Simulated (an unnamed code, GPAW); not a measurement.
## Te2Mo (model structure): what the settings do to the optical spectrum

How far do the settings move the optical read-outs of Te2Mo (model structure)? The cell was made here by substitution or stacking, whether or not such a phase is known. The cell is first relaxed with the unnamed code.

Program: GPAW 26.7.0. Level of theory: DFT, LDA, plane-wave PAW (GPAW data sets), scalar-relativistic, RPA, optical limit. Results are calculated unless marked as measured.

**1. The starting structure**

The cell holds 3 atoms: 2 Te and 1 Mo. Cell: a = 3.594 Å, b = 3.594 Å, c = 30.959 Å, α = 90.0°, β = 90.0°, γ = 120.0°. All Se replaced by Te in a single layer of MoSe2. Vacuum lies along c. The height across the vacuum is the one that the program set for its solve, not the one typed.

**2. Relaxation**

Spectra hang on bond lengths, so the cell is first brought to its minimum.

This step: DFT, LDA, plane-wave PAW, default files, scalar-relativistic, relaxation (unnamed code).

Contents of input.yaml:

```yaml
crystal:
  lattice:
    - [3.5941655863, -2.9e-09, 0.0]
    - [-1.7970827907, 3.1126387046, 0.0]
    - [0.0, 0.0, 19.30763106]
  atoms:
    - { symbol: Te, position: [0.3333333333, 0.6666666667, 0.59274755] }
    - { symbol: Te, position: [0.3333333333, 0.6666666667, 0.40734783] }
    - { symbol: Mo, position: [0.0, 0.0, 0.50004769] }
  periodic: [true, true, false]
kpoints:
  mp_grid: { grid: [7, 7, 1] }
scf:
  occupations: { method: fermi_dirac, width: 0.05 }
hamiltonian:
  xc: lda
output:
  forces: true
  stress: true
  write_density: true
  write_potential: true
  elf: true
  volumetric_format: npy
relax:
  f_tol: 0.02
  max_steps: 50
  cell: {}
```

Launch:

```console
> dft run input.yaml --threads 1 --pin off --max-ram 4096MiB --backend cpu --events-out ev --progress --plain --runs-dir out
```

Numbers of over 12 decimals in the logs are rounded to 6 here.

What it wrote:

```text
[...]
F+E_penalty+E_count = -18497.96953971 eV   max|allowed force component| = 2.582e-3 eV/Å   (the final SCF, on the basis selected at the relaxed cell)
  cell:  # Å, volume = 322.2752 Å³
    - [3.466992, -2.763152520527736e-9, 0.0]
    - [-1.733496, 3.002503, 0.0]
    - [0.0, 0.0, 30.959259]
  atoms:
    - { symbol: Te, position: [0.333333, 0.666667, 0.369829] }
    - { symbol: Te, position: [0.333333, 0.666667, 0.253877] }
    - { symbol: Mo, position: [4.1119371297970696e-18, 3.289549702545187e-17, 0.311853] }
[key lines of the parts left out:]
SCF converged after 7 iterations
Free energy (F): -18497.969540 eV
Fermi energy:    -4.522518 eV
P = ½ c Tr σ = -0.0072 N/m
```

Elapsed: 47 s, on 1 thread of Arm Neoverse V2, shared host; peak memory 0.43 GiB.

With the open boundary the program solves in a cell lengthened to 31.0 Å along the normal; volumes below are of that cell.

Relaxation path:

```tsv
step	energy less that of the first step (eV)	largest force component (eV/Å)	volume (Å³)
1	0.0000	0.5774	346.35
2	0.0311	1.6156	319.43
3	-0.0974	0.1802	333.11
4	-0.1190	0.0446	319.52
5	-0.1204	0.0262	322.54
6	-0.1204	0.0027	322.28
7*	-0.1193	0.0026	322.28
```

Relaxation steps marked * repeat the geometry before them on a plane-wave basis chosen anew for their cell, so energy and pressure can jump there. Relaxation step 2 was tried and not accepted.

Forces are held to the 12 operations that the run works with; a distortion that breaks them can't arise in this run.

```tsv
cell as run	before	after	change
a (Å)	3.594	3.467	-3.5 %
b (Å)	3.594	3.467	-3.5 %
```

Final coordinates:

```cif
data_structure
_symmetry_space_group_name_H-M 'P 1'
_symmetry_Int_Tables_number 1
_cell_length_a 3.4670
_cell_length_b 3.4670
_cell_length_c 30.9593
_cell_angle_alpha 90.000
_cell_angle_beta 90.000
_cell_angle_gamma 120.000
_cell_volume 322.28
loop_
_atom_site_label
_atom_site_type_symbol
_atom_site_fract_x
_atom_site_fract_y
_atom_site_fract_z
_atom_site_occupancy
Te1 Te 0.33333 0.66667 0.36983 1
Te2 Te 0.33333 0.66667 0.25388 1
Mo3 Mo 0.00000 0.00000 0.31185 1
```

The relaxation ends with a largest force component of 0.0026 eV/Å.

**3. Ground state**

The self-consistent density comes first; it also tells whether there is a gap, which decides the occupations and the need for a Drude term.

This step: DFT, LDA, plane-wave PAW (GPAW data sets), scalar-relativistic, ground state (GPAW 26.7.0).

The cell differs from the one that the last finished run ended in (c 30.959 → 19.308 Å).

Contents of gs.py:

```python
from ase import Atoms
from ase.dft.bandgap import bandgap
from gpaw import GPAW, PW, FermiDirac

atoms = Atoms(['Te', 'Te', 'Mo'],
              cell=[[3.466992351270, -0.000000002814, 0.000000000000],
                    [-1.733496173198, 3.002503452333, 0.000000000000],
                    [0.000000000000, 0.000000000000, 19.307631060000]],
              scaled_positions=[[0.333333333333, 0.666666666667, 0.592962583900],
                                [0.333333333333, 0.666666666667, 0.407037416100],
                                [0.000000000000, 0.000000000000, 0.500000000000]],
              pbc=[True, True, False])
atoms.calc = GPAW(mode=PW(400), xc='LDA', kpts={'size': (7, 7, 1), 'gamma': True},
                  occupations=FermiDirac(0.05), maxiter=150, txt='gs.txt')
print('energy (eV)', atoms.get_potential_energy())
print('Fermi level (eV)', atoms.calc.get_fermi_level())
print('valence electrons', atoms.calc.get_number_of_electrons())
print('gap (eV)', bandgap(atoms.calc, output=None)[0])
print('direct gap (eV)', bandgap(atoms.calc, direct=True, output=None)[0])
atoms.calc.write('gs.gpw')
```

Launch:

```console
> OMP_NUM_THREADS=1 python gs.py
```

What it wrote:

```text
__  _  _
 | _ |_)|_||  |
 |__||  | ||/\| - 26.7.0

Versions:
  Python: 3.12.14
  ASE:    3.29.0
  Numpy:  2.5.5
  Scipy:  1.18.1
  Libxc:  7.0.0

Input parameters:
  mode=PW(ecut=400.0),
  kpts=MonkhorstPack(size=(7, 7, 1), gamma=True),
  maxiter=150,
  occupations=Occupations(name='fermi-dirac', width=0.05, fixmagmom=False),
  xc=XC(name='LDA')

Diagonalizing LCAO Hamiltonian
Converting LCAO to pw mode

         Te

[...]
|         18 |         4.366 |     0.000 |
|         19 |         5.088 |     0.000 |

Gap: 1.532 eV
Transition (v -> c):
  (s=0, k=6, n=12, [0.43, 0.29, 0.00]) -> (s=0, k=4, n=13, [0.43, -0.14, 0.00])
Direct/indirect transitions are different
Direct gap: 1.538 eV
Transition at: (s=0, k=6, n=12, [0.43, 0.29, 0.00])
vacuum-level: 4.774  # V

--- standard output ---
energy (eV) -21.017771
Fermi level (eV) 0.226515
valence electrons 26.0
gap (eV) 1.531781
direct gap (eV) 1.538217
[key lines of the parts left out:]
Converged in 11 steps
Free energy:     -21.017771
dipole moment: (-12.508663, -7.714335, -0.000554)  # |e|*Ang
```

Read-outs, printed or worked out from the files:

```
energy                 : -21.02 eV
Fermi energy           : 0.2265 eV
gap on the k-mesh      : 1.532 eV
direct gap on the mesh : 1.538 eV
electrons              : 26
```

There is a gap, 1.53 eV on this mesh (points off the mesh can give less), so no carriers' term is needed.

**4. Bands for the response**

At the fixed density, many empty bands are solved on the mesh of the response, since the spectrum sums over them.

This step: DFT, LDA, plane-wave PAW (GPAW data sets), scalar-relativistic, bands at fixed density (GPAW 26.7.0).

Contents of nscf.py:

```python
from ase.dft.bandgap import bandgap
from gpaw import GPAW, FermiDirac

calc = GPAW('gs.gpw').fixed_density(kpts={'size': (24, 24, 1), 'gamma': True}, nbands=54, convergence={'bands': 48},
                                    occupations=FermiDirac(0.001), txt='nscf.txt')
print('gap (eV)', bandgap(calc, output=None)[0])
print('direct gap (eV)', bandgap(calc, direct=True, output=None)[0])
print('top band over the Fermi level (eV)', min(calc.get_eigenvalues(kpt=k)[47] for k in range(len(calc.get_ibz_k_points()))) - calc.get_fermi_level())
calc.write('full.gpw', mode='all')
```

Launch:

```console
> OMP_NUM_THREADS=1 python nscf.py
```

What it wrote:

```text
Diagonalizing LCAO Hamiltonian
Converting LCAO to pw mode
convergence criteria:
- Maximum integral of absolute [eigenst]ate change: 4e-08 eV^2 / valence electron
maximum number of iterations: 150

SCF iterations
|iter     |      energy | eigst |  dens |
|iter:   1||             | +3.38 |       |
|iter:   2||             | +2.08 |       |
|iter:   3||             | +1.17 |       |
[...]
|iter:  14||             | -6.70 |       |
|iter:  15||             | -7.20 |       |
|iter:  16||             | -7.64c|       |
SCF steps: 16
  __  _  _
 | _ |_)|_||  |
 |__||  | ||/\| - 26.7.0

Versions:
  Python: 3.12.14
  ASE:    3.29.0
  Numpy:  2.5.5
  Scipy:  1.18.1
  Libxc:  7.0.0

Input parameters:
  mode=PW(ecut=400.0),
  convergence={'bands': 48},
  gpts=array([16, 16, 90]),
  kpts=MonkhorstPack(size=(24, 24, 1), gamma=True),
  maxiter=150,
  nbands=54,
  occupations=Occupations(name='fermi-dirac', width=0.001, fixmagmom=False),
  parallel={},
  xc=XC(name='LDA')

--- standard output ---
gap (eV) 1.226817
direct gap (eV) 1.226817
top band over the Fermi level (eV) 16.199732
```

Numbers from this step:

```
gap on the k-mesh      : 1.227 eV
direct gap on the mesh : 1.227 eV
```

**5. Dielectric function, RPA**

Transitions between filled and empty bands, summed over the zone, give the optical response, so mesh, band count and broadening shape it.

The induced potential is part of this response.

This step: DFT, LDA, plane-wave PAW (GPAW data sets), scalar-relativistic, RPA, optical limit (GPAW 26.7.0).

Contents of df.py:

```python
from gpaw.response.df import DielectricFunction

df = DielectricFunction('full.gpw', frequencies={'type': 'nonlinear', 'domega0': 0.03, 'omega2': 8},
                        ecut=80,
                        eta=0.15,
                        nbands=48,
                        truncation='2D',
                        txt='df.txt')
for direction in ['x', 'z']:
    df.get_polarizability(xc='RPA', direction=direction, filename=f'df_{direction}.csv')
```

Launch:

```console
> OMP_NUM_THREADS=1 python df.py
```

What it wrote:

```text
Using integrator: PointIntegrator
NonLinearFrequencyDescriptor(from 0.000 to 81.130 eV, 521 points)
Nonperiodic BCs:  [False False  True]
Using integrator: PointIntegrator
NonLinearFrequencyDescriptor(from 0.000 to 81.130 eV, 521 points)
Nonperiodic BCs:  [False False  True]

Calculating chi0 body with:
    Ground state adapter containing:
    Number of spins: 1
    Number of kpoints: 576
    Number of irreducible kpoints: 61
    Number of completely occupied states: 13
    Number of partially occupied states: 13

    Linear response parametrization:
    q_c: [0.0, 0.0, 0.0]
[...]
Calculating chi0 optical extensions with:
    Ground state adapter containing:
    Number of spins: 1
    Number of kpoints: 576
    Number of irreducible kpoints: 61
    Number of completely occupied states: 13
    Number of partially occupied states: 13

    Linear response parametrization:
    Number of frequency points: 521
    Planewave cutoff: 80.0
    Number of bands: 48
    Number of planewaves: 347
    Broadening (eta): 0.15
Integrating chi0 head and wings.

Symmetries of q_c:
    Direct symmetries (Uq -> q): 12
    Indirect symmetries (TUq -> q): 12
In total 24 allowed symmetries.

61 groups of equivalent kpoints. 89.409722% reduction.

Integral kind: spectral function wings
```

Read-outs, printed or worked out from the files:

* static polarisability along x: 9.064 Å
* strongest absorbance peak: 3.442 eV
* peak absorbance: 19.01 %

The absorbance of the free sheet, E ∥ x has structure finer than the step of the table below, so its rows give means over 0.5 eV, whole bins alone (the curve runs from 0 to 15.0 eV). Peaks (eV: height): 1.88: 12.3, 3.43: 19.0, 5.08: 18.5, 8.64: 15.1.

Values under the direct gap are tails of Lorentzian lines. The absorbance of the free sheet, E ∥ x by photon energy; means over each step:

photon energy (eV), absorbance of the free sheet, E ∥ x (%) and a bar:
```
      0.5        0.1 
      1.0        0.7 #
      1.5        4.7 #######
      2.0       10.5 #################
      2.5       10.7 #################
      3.0       17.0 ###########################
      3.5       18.6 ##############################
      4.0       15.1 ########################
      4.5       15.4 #########################
      5.0       17.6 ############################
      5.5       13.4 ######################
      6.0        8.5 ##############
      6.5        8.1 #############
      7.0        8.0 #############
      7.5        7.5 ############
      8.0       10.7 #################
      8.5       13.9 ######################
      9.0       14.8 ########################
      9.5       12.7 ####################
     10.0       11.0 ##################
     10.5        8.7 ##############
     11.0        7.5 ############
     11.5        7.8 ############
     12.0        6.6 ###########
     12.5        6.9 ###########
     13.0        6.4 ##########
     13.5        6.0 ##########
     14.0        5.4 #########
     14.5        4.6 #######
```

**6. Scissors of 0.5 eV**

A scissors shift moves all empty bands up rigidly, as a cheap stand-in for the quasiparticle correction.

Edit df.py of step 5 so:

```diff
@@ -7,4 +7,5 @@
                         truncation='2D',
+                        eshift=0.5,
                         txt='df.txt')
-for direction in ['x', 'z']:
+for direction in ['x']:
     df.get_polarizability(xc='RPA', direction=direction, filename=f'df_{direction}.csv')
```

Launch:

```console
> OMP_NUM_THREADS=1 python df.py
```

What it wrote:

```text
Using integrator: PointIntegrator
NonLinearFrequencyDescriptor(from 0.000 to 81.130 eV, 521 points)
Nonperiodic BCs:  [False False  True]
Using integrator: PointIntegrator
NonLinearFrequencyDescriptor(from 0.000 to 81.130 eV, 521 points)
Nonperiodic BCs:  [False False  True]

Calculating chi0 body with:
    Ground state adapter containing:
    Number of spins: 1
    Number of kpoints: 576
    Number of irreducible kpoints: 61
    Number of completely occupied states: 13
    Number of partially occupied states: 13

    Linear response parametrization:
    q_c: [0.0, 0.0, 0.0]
[...]
Calculating chi0 optical extensions with:
    Ground state adapter containing:
    Number of spins: 1
    Number of kpoints: 576
    Number of irreducible kpoints: 61
    Number of completely occupied states: 13
    Number of partially occupied states: 13

    Linear response parametrization:
    Number of frequency points: 521
    Planewave cutoff: 80.0
    Number of bands: 48
    Number of planewaves: 347
    Broadening (eta): 0.15
Integrating chi0 head and wings.

Symmetries of q_c:
    Direct symmetries (Uq -> q): 12
    Indirect symmetries (TUq -> q): 12
In total 24 allowed symmetries.

61 groups of equivalent kpoints. 89.409722% reduction.

Integral kind: spectral function wings
```

Numbers from this step:

```
static polarisability along x : 7.768 Å
strongest absorbance peak     : 3.940 eV
peak absorbance               : 21.22 %
```

The absorbance of the free sheet has structure finer than the step of the table below, so its rows give means over 0.5 eV, whole bins alone (the curve runs from 0 to 15.0 eV). Peaks (eV: height): base run 1.88: 12.3, 3.43: 19.0, 5.08: 18.5, 8.64: 15.1; scissors of 0.5 eV 2.36: 15.0, 3.94: 21.2, 5.56: 20.0, 9.15: 15.8.

The runs together. The absorbance of the free sheet by photon energy; means over each step:

```tsv
photon energy (eV)	base run (%)	scissors of 0.5 eV (%)
0.5	0.0908	0.0435
1.0	0.727	0.219
1.5	4.66	1.11
2.0	10.5	6.09
2.5	10.7	12.9
3.0	17.0	12.6
3.5	18.6	19.3
4.0	15.1	20.7
4.5	15.4	16.7
5.0	17.6	16.9
5.5	13.4	19.0
6.0	8.49	14.5
6.5	8.09	9.17
7.0	8.00	8.69
7.5	7.50	8.55
8.0	10.7	7.99
8.5	13.9	11.3
9.0	14.8	14.7
9.5	12.7	15.5
10.0	11.0	13.3
10.5	8.70	11.6
11.0	7.51	9.10
11.5	7.76	7.86
12.0	6.65	8.09
12.5	6.94	6.93
13.0	6.40	7.22
13.5	5.97	6.65
14.0	5.37	6.21
14.5	4.60	5.57
```

The static polarisability goes from 9.06 to 7.77 Å and the strongest peak goes from 3.44 to 3.94 eV.

(Continued in part 2 of 2.)

[Machine, clock and banner lines and Python warnings are left out of the logs.]

[Logs are printed without paths, hosts, clocks, repeated set-up lines and the standing remarks that a program may print on its own settings, such as how far it seeks lower states.]

[Hosts, paths, dates, database ids (printed as entryN), source tags and the programs' standing remarks are cut or masked in the printed files.]
